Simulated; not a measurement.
## Collinear magnetic orders of ZnCr2S4 (Kalininite)

Does ZnCr2S4 (Kalininite) prefer parallel or opposed moments?

Program: an electronic-structure code. Level of theory: PBE with U = 3.5 eV on Cr d; plane-wave spin-polarised DFT, collinear, default PAW files, self-consistent single point. Results are calculated unless marked as measured.

Most raw output is cut from this account.

### 1. Starting point

The structure is cubic, space group Fd-3m (No. 227). Conventional cell: a = 9.986 Å, b = 9.986 Å, c = 9.986 Å, α = 90.00°, β = 90.00°, γ = 90.00°. Zn has 4 S at 2.32 Å nearest. Nearest to Cr lie 6 S at 2.41 Å. Nearest to S lie 1 Zn at 2.32 Å and 3 Cr at 2.41 Å. Farther neighbours and most contacts between anions are not listed.

### 2. Start 1: ferro ++++

A self-consistent run from these starting moments shows which magnetic state they lead to.

All moments start parallel, the simplest order.

input.yaml reads:

```yaml
crystal:
  lattice:
    - [0.0, 4.993, 4.993]
    - [4.993, 0.0, 4.993]
    - [4.993, 4.993, 0.0]
  atoms:
    - { symbol: Zn, position: [0.0, 0.0, 0.0] }
    - { symbol: Zn, position: [0.25, 0.25, 0.25] }
    - { symbol: Cr, position: [0.625, 0.625, 0.625], spin: 3.0 }
    - { symbol: Cr, position: [0.125, 0.625, 0.625], spin: 3.0 }
    - { symbol: Cr, position: [0.625, 0.625, 0.125], spin: 3.0 }
    - { symbol: Cr, position: [0.625, 0.125, 0.625], spin: 3.0 }
    - { symbol: S, position: [0.3842, 0.3842, 0.3842] }
    - { symbol: S, position: [0.4026, 0.8658, 0.8658] }
    - { symbol: S, position: [0.3842, 0.3842, 0.8474] }
    - { symbol: S, position: [0.8658, 0.4026, 0.8658] }
    - { symbol: S, position: [0.8474, 0.3842, 0.3842] }
    - { symbol: S, position: [0.8658, 0.8658, 0.8658] }
    - { symbol: S, position: [0.3842, 0.8474, 0.3842] }
    - { symbol: S, position: [0.8658, 0.8658, 0.4026] }
magnetization:
  spin_polarized: true
kpoints:
  mp_grid: { grid: [4, 4, 4] }
hamiltonian:
  xc: pbe
  hubbard: { sites: [{ species: Cr, l: d, u_eff: 3.5 }] }
scf:
  occupations: { method: fermi_dirac, width: 0.1 }
checkpoint:
  write: ground.run
  compress: false
  write_wavefunctions: false
  write_every: 100000
```

Started as:

```sh
$ dft run input.yaml --threads 4 --pin off --max-ram 15360MiB --backend cpu --events-out ev --progress --plain --runs-dir out
```

Run time: 15 s. Hardware: 4 threads of Arm Neoverse V1, shared host; peak memory 1 GiB.

Site moment by atom:

| atom | site moment (μB) |
| --- | --- |
| Zn1 | 0.00 |
| Zn2 | 0.00 |
| Cr3 | 2.91 |
| Cr4 | 2.91 |
| Cr5 | 2.91 |
| Cr6 | 2.91 |
| S7 | -0.13 |
| S8 | -0.13 |
| S9 | -0.13 |
| S10 | -0.13 |
| S11 | -0.13 |
| S12 | -0.13 |
| S13 | -0.13 |
| S14 | -0.13 |

The run ends ferromagnetic, with moments up to 2.91 μB.

### 3. Order 2, typed as antiferro ++−−

Now an order with opposed moments, at the same cutoff and smearing.

To compare like with like, the orbital state of the lowest run so far is carried over.

input.yaml reads:

```yaml
crystal:
  lattice:
    - [0.0, 4.993, 4.993]
    - [4.993, 0.0, 4.993]
    - [4.993, 4.993, 0.0]
  atoms:
    - { symbol: Zn, position: [0.0, 0.0, 0.0] }
    - { symbol: Zn, position: [0.25, 0.25, 0.25] }
    - { symbol: Cr, position: [0.625, 0.625, 0.625], spin: 3.0 }
    - { symbol: Cr, position: [0.125, 0.625, 0.625], spin: 3.0 }
    - { symbol: Cr, position: [0.625, 0.625, 0.125], spin: -3.0 }
    - { symbol: Cr, position: [0.625, 0.125, 0.625], spin: -3.0 }
    - { symbol: S, position: [0.3842, 0.3842, 0.3842] }
    - { symbol: S, position: [0.4026, 0.8658, 0.8658] }
    - { symbol: S, position: [0.3842, 0.3842, 0.8474] }
    - { symbol: S, position: [0.8658, 0.4026, 0.8658] }
    - { symbol: S, position: [0.8474, 0.3842, 0.3842] }
    - { symbol: S, position: [0.8658, 0.8658, 0.8658] }
    - { symbol: S, position: [0.3842, 0.8474, 0.3842] }
    - { symbol: S, position: [0.8658, 0.8658, 0.4026] }
magnetization:
  spin_polarized: true
kpoints:
  mp_grid: { grid: [4, 4, 4] }
hamiltonian:
  xc: pbe
  hubbard:
    occupation_matrices:
      a2_more:
        matrix:
          - [0.5092, -0.0055, -0.0055, 0.0, -0.0109]
          - [-0.0055, 0.9867, -0.0009, -0.0095, 0.0009]
          - [-0.0055, -0.0009, 0.9867, 0.0095, 0.0009]
          - [0.0, -0.0095, 0.0095, 0.5092, 0.0]
          - [-0.0109, 0.0009, 0.0009, 0.0, 0.9867]
      a2_less:
        matrix:
          - [0.2622, -0.0001, -0.0001, 0.0, -0.0003]
          - [-0.0001, 0.0567, -0.001, -0.0003, 0.001]
          - [-0.0001, -0.001, 0.0567, 0.0003, 0.001]
          - [0.0, -0.0003, 0.0003, 0.2622, 0.0]
          - [-0.0003, 0.001, 0.001, 0.0, 0.0567]
      a3_more:
        matrix:
          - [0.5092, 0.0055, -0.0055, 0.0, 0.0109]
          - [0.0055, 0.9867, 0.0009, 0.0095, 0.0009]
          - [-0.0055, 0.0009, 0.9867, 0.0095, -0.0009]
          - [0.0, 0.0095, 0.0095, 0.5092, 0.0]
          - [0.0109, 0.0009, -0.0009, 0.0, 0.9867]
      a3_less:
        matrix:
          - [0.2622, 0.0001, -0.0001, 0.0, 0.0003]
          - [0.0001, 0.0567, 0.001, 0.0003, 0.001]
          - [-0.0001, 0.001, 0.0567, 0.0003, -0.001]
          - [0.0, 0.0003, 0.0003, 0.2622, 0.0]
          - [0.0003, 0.001, -0.001, 0.0, 0.0567]
      a4_more:
        matrix:
          - [0.5092, 0.0055, 0.0055, 0.0, -0.0109]
          - [0.0055, 0.9867, -0.0009, 0.0095, -0.0009]
          - [0.0055, -0.0009, 0.9867, -0.0095, -0.0009]
          - [0.0, 0.0095, -0.0095, 0.5092, 0.0]
          - [-0.0109, -0.0009, -0.0009, 0.0, 0.9867]
      a4_less:
        matrix:
          - [0.2622, 0.0001, 0.0001, 0.0, -0.0003]
          - [0.0001, 0.0567, -0.001, 0.0003, -0.001]
          - [0.0001, -0.001, 0.0567, -0.0003, -0.001]
          - [0.0, 0.0003, -0.0003, 0.2622, 0.0]
          - [-0.0003, -0.001, -0.001, 0.0, 0.0567]
      a5_more:
        matrix:
          - [0.5092, -0.0055, 0.0055, 0.0, 0.0109]
          - [-0.0055, 0.9867, 0.0009, -0.0095, -0.0009]
          - [0.0055, 0.0009, 0.9867, -0.0095, 0.0009]
          - [0.0, -0.0095, -0.0095, 0.5092, 0.0]
          - [0.0109, -0.0009, 0.0009, 0.0, 0.9867]
      a5_less:
        matrix:
          - [0.2622, -0.0001, 0.0001, 0.0, 0.0003]
          - [-0.0001, 0.0567, 0.001, -0.0003, -0.001]
          - [0.0001, 0.001, 0.0567, -0.0003, 0.001]
          - [0.0, -0.0003, -0.0003, 0.2622, 0.0]
          - [0.0003, -0.001, 0.001, 0.0, 0.0567]
    sites:
      - { site: 2, l: d, u_eff: 3.5, starting_ns: [{ spin: up, occupation_matrix: a2_more }, { spin: down, occupation_matrix: a2_less }] }
      - { site: 3, l: d, u_eff: 3.5, starting_ns: [{ spin: up, occupation_matrix: a3_more }, { spin: down, occupation_matrix: a3_less }] }
      - { site: 4, l: d, u_eff: 3.5, starting_ns: [{ spin: up, occupation_matrix: a4_less }, { spin: down, occupation_matrix: a4_more }] }
      - { site: 5, l: d, u_eff: 3.5, starting_ns: [{ spin: up, occupation_matrix: a5_less }, { spin: down, occupation_matrix: a5_more }] }
scf:
  occupations: { method: fermi_dirac, width: 0.1 }
  lower_state_search: "off"
checkpoint:
  write: ground.run
  compress: false
  write_wavefunctions: false
  write_every: 100000
```

The job ended after 32 s (4 threads; peak memory 1.5 GiB).

Site moment by atom:

| atom | site moment (μB) |
| --- | --- |
| Zn1 | 0.00 |
| Zn2 | 0.00 |
| Cr3 | 2.85 |
| Cr4 | 2.85 |
| Cr5 | -2.85 |
| Cr6 | -2.85 |
| S7 | 0.04 |
| S8 | 0.04 |
| S9 | -0.04 |
| S10 | -0.04 |
| S11 | 0.04 |
| S12 | 0.04 |
| S13 | -0.04 |
| S14 | -0.04 |

The run ends antiferromagnetic, with moments up to 2.85 μB, 11.2 meV an atom above the first run in free energy.

### 4. Order 3, typed as ferri +++−

The shells start from the occupation matrices of the lowest run so far, in the hope that the orders share one orbital state.

input.yaml, as its differences from that of step 3:

```diff
@@ -10,3 +10,3 @@
     - { symbol: Cr, position: [0.125, 0.625, 0.625], spin: 3.0 }
-    - { symbol: Cr, position: [0.625, 0.625, 0.125], spin: -3.0 }
+    - { symbol: Cr, position: [0.625, 0.625, 0.125], spin: 3.0 }
     - { symbol: Cr, position: [0.625, 0.125, 0.625], spin: -3.0 }
@@ -87,3 +87,3 @@
       - { site: 3, l: d, u_eff: 3.5, starting_ns: [{ spin: up, occupation_matrix: a3_more }, { spin: down, occupation_matrix: a3_less }] }
-      - { site: 4, l: d, u_eff: 3.5, starting_ns: [{ spin: up, occupation_matrix: a4_less }, { spin: down, occupation_matrix: a4_more }] }
+      - { site: 4, l: d, u_eff: 3.5, starting_ns: [{ spin: up, occupation_matrix: a4_more }, { spin: down, occupation_matrix: a4_less }] }
       - { site: 5, l: d, u_eff: 3.5, starting_ns: [{ spin: up, occupation_matrix: a5_less }, { spin: down, occupation_matrix: a5_more }] }
```

Run time: 43 s. Hardware: 4 threads; peak memory 1.4 GiB; 2.8 min of CPU time.

Site moment by atom:

| atom | site moment (μB) |
| --- | --- |
| Zn1 | 0.00 |
| Zn2 | 0.00 |
| Cr3 | 2.88 |
| Cr4 | 2.88 |
| Cr5 | 2.88 |
| Cr6 | -2.82 |
| S7 | -0.04 |
| S8 | -0.04 |
| S9 | -0.04 |
| S10 | -0.12 |
| S11 | -0.04 |
| S12 | -0.04 |
| S13 | -0.12 |
| S14 | -0.04 |

The run ends ferrimagnetic, with moments up to 2.88 μB, 8.38 meV an atom above the first run in free energy.

### 5. Energies of the orders

Lowest of the starts tried; no proof of the ground state. Ranking, by row:

| typed order | final state | order kept | energy over the lowest (meV an atom) | energy (meV a magnetic atom) | largest moment (μB) | net moment (μB a cell) | atoms |
| --- | --- | --- | --- | --- | --- | --- | --- |
| ferro ++++ | ferromagnetic | yes | 0 | 0 | 2.913 | 12 | 14 |
| ferri +++- | ferrimagnetic | yes | 8.383 | 29.34 | 2.882 | 6 | 14 |
| antiferro ++-- | antiferromagnetic | yes | 11.15 | 39.04 | 2.851 | 0 | 14 |

### 6. Check by the couplings

Couplings from a run on the lowest state (constrained moments), the nearest shells, then any above a tenth of the largest J:

| pair | distance (Å) | mean J (meV) | range within the shell (meV) |
| --- | --- | --- | --- |
| Cr–Cr | 3.53 | 5.11 | 0 |
| Cr–Cr | 6.12 | 0.00822 | 0 |
| Cr–Cr | 7.06 | -0.529 | 0.19 |
| Cr–Cr | 7.89 | 0.0788 | 0 |
| Cr–Cr | 9.34 | 0.00210 | 0 |
| Cr–Cr | 9.99 | 0.00983 | 0 |

With E = −Σ J e·e over ordered pairs, summed pair by pair out to 10.59 Å, the orders cost (meV a magnetic atom):

| typed order | self-consistent | from the couplings |
| --- | --- | --- |
| ferro ++++ | 0.0 | 0.0 |
| ferri +++- | 29.3 | 31.7 |
| antiferro ++-- | 39.0 | 42.3 |

### 7. Summary of results

```yaml
lowest_state_found: ferromagnetic (typed ferro ++++)
largest_site_moment_in_that_state: 2.91 μB
net_moment_a_cell_in_that_state: 12 μB
next_state: ferrimagnetic, 29.3 meV a magnetic atom higher
```

What this shows: Of the runs that finished, the ferromagnetic state from the start «ferro ++++» lies lowest, with moments up to 2.91 μB, 29 meV a magnetic atom below the next, a ferrimagnetic state. The moments on Cr change by no more than 4 % between the orders, so they keep their size. The couplings rank the orders as the self-consistent runs do; the largest miss is 3.25 meV, on an order at 39.0 meV.

What this leaves open: Only 3 distinct collinear end states were compared; further patterns, canted and longer-period orders are not in the ranking. The cell is a database entry; whether it is the phase that this substance takes at low temperature was not checked, so the results belong to this structure alone.

[Logs and program files are shortened in this print: banners, set-up blocks, solver, clock and traceback lines can be left out without a mark of their own.]

[Logs are printed without paths, hosts, clocks, repeated set-up lines and the standing remarks that a program may print on its own settings, such as how far it seeks lower states.]

[Hosts, paths, dates, database ids (printed as entryN), source tags and the programs' standing remarks are cut or masked in the printed files.]

[Where a cell is said to come from a database of computed structures, the database is the Materials Project.]
